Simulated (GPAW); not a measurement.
The O K edge of atom 3 in LiMnO2 (C2/m), with 2 Mn at 1.92 Å, 2 Li at 2.09 Å, 1 Li at 2.26 Å and 1 Mn at 2.33 Å (distorted octahedral, site symmetry m), was computed in 2 ways: full core hole (charged cell) and no core hole. Program and functional: GPAW, LDA + U, Gaussian full width 0.9 eV up to 4 eV, rising linearly to 3.5 eV at 25 eV; cells of 8 and 32 atoms (the run without a hole in the smaller).

Each run is counted from its own lowest empty level or Fermi level and scaled to a mean of 1 over its first 20 eV.

| E (eV) | run 1 | run 2 |
| --- | --- | --- |
| -2.0 | 0.00 | 0.00 |
| -1.0 | 0.01 | 0.01 |
| 0.0 | 0.86 | 1.12 |
| 1.0 | 0.42 | 0.65 |
| 2.0 | 1.10 | 1.32 |
| 3.0 | 1.17 | 1.14 |
| 4.0 | 0.18 | 0.11 |
| 5.0 | 0.24 | 0.37 |
| 6.0 | 1.29 | 0.86 |
| 7.0 | 2.04 | 1.17 |
| 8.0 | 1.99 | 1.40 |
| 9.0 | 2.08 | 1.61 |
| 10.0 | 2.22 | 2.24 |
| 11.0 | 1.77 | 2.25 |
| 12.0 | 1.07 | 1.54 |
| 13.0 | 0.72 | 1.03 |
| 14.0 | 0.61 | 0.82 |
| 15.0 | 0.55 | 0.66 |
| 16.0 | 0.48 | 0.51 |
| 17.0 | 0.46 | 0.51 |
| 18.0 | 0.48 | 0.52 |
| 19.0 | 0.45 | 0.43 |
| 20.0 | 0.39 | 0.35 |
| 21.0 | 0.39 | 0.36 |
| 22.0 | 0.47 | 0.41 |
| 23.0 | 0.58 | 0.44 |
| 24.0 | 0.66 | 0.46 |
| 25.0 | 0.71 | 0.48 |
| 26.0 | 0.81 | 0.55 |
| 27.0 | 1.01 | 0.71 |
| 28.0 | 1.23 | 0.90 |
| 29.0 | 1.35 | 1.05 |
| 30.0 | 1.33 | 1.09 |
| 31.0 | 1.20 | 1.03 |
| 32.0 | 1.03 | 0.91 |

Which run is which?

Run 1: full core hole (charged cell) (area from −2 to 6 eV 4.4, main maxima 0.2 eV (0.94), 2.8 eV (1.24), 7.1 eV (2.05) and 9.9 eV (2.23)). Run 2: no core hole (area from −2 to 6 eV 5.0, main maxima 0.3 eV (1.33), 2.3 eV (1.41) and 10.5 eV (2.39)). With each curve scaled to its own mean, the area from −2 to 6 eV with the hole is 4.4 against 5.0, and the centre of weight from −1 to 20 eV moves by -0.2 eV (first and strongest maxima below 20 eV: 0.3 eV (1.33), 2.3 eV (1.41) and 10.5 eV (2.39) without the hole, 0.2 eV (0.94), 2.8 eV (1.24), 7.1 eV (2.05) and 9.9 eV (2.23) with it): the weight at the onset falls, probably as the absorber's own filled states drop away from the neighbours' empty ones and mix less with them.

Wall times of the underlying runs (GPAW, LDA+U, spin-polarised, LiMnO2, cutoff 500 eV), all on 4 MPI ranks of Arm Neoverse N1, shared host:

| run | atoms | k-mesh | spectrum's k-mesh | empty bands | core hole | wall time |
| --- | --- | --- | --- | --- | --- | --- |
| SCF | 8 | 4×8×8 | – | – | – | 3.4 min |
| core-level spectrum | 8 | 4×8×8 | 3×6×6 | 57 | – | 5.5 min |
| core-level spectrum | 32 | 2×2×2 | 3×3×2 | 217 | FCH | 28 min |

[Hosts, paths, dates, database ids (printed as entryN), source tags and the programs' standing remarks are cut or masked in the printed files.]

[Lists of maxima count a maximum above −3 eV only where it reaches 4 % of the highest in the window and stands out from its surroundings by 2 % of it (1.5 % where it reaches 55 %); shoulders and weaker maxima are passed over, and of the rest the first, up to two pre-edge ones and the few strongest are named.]
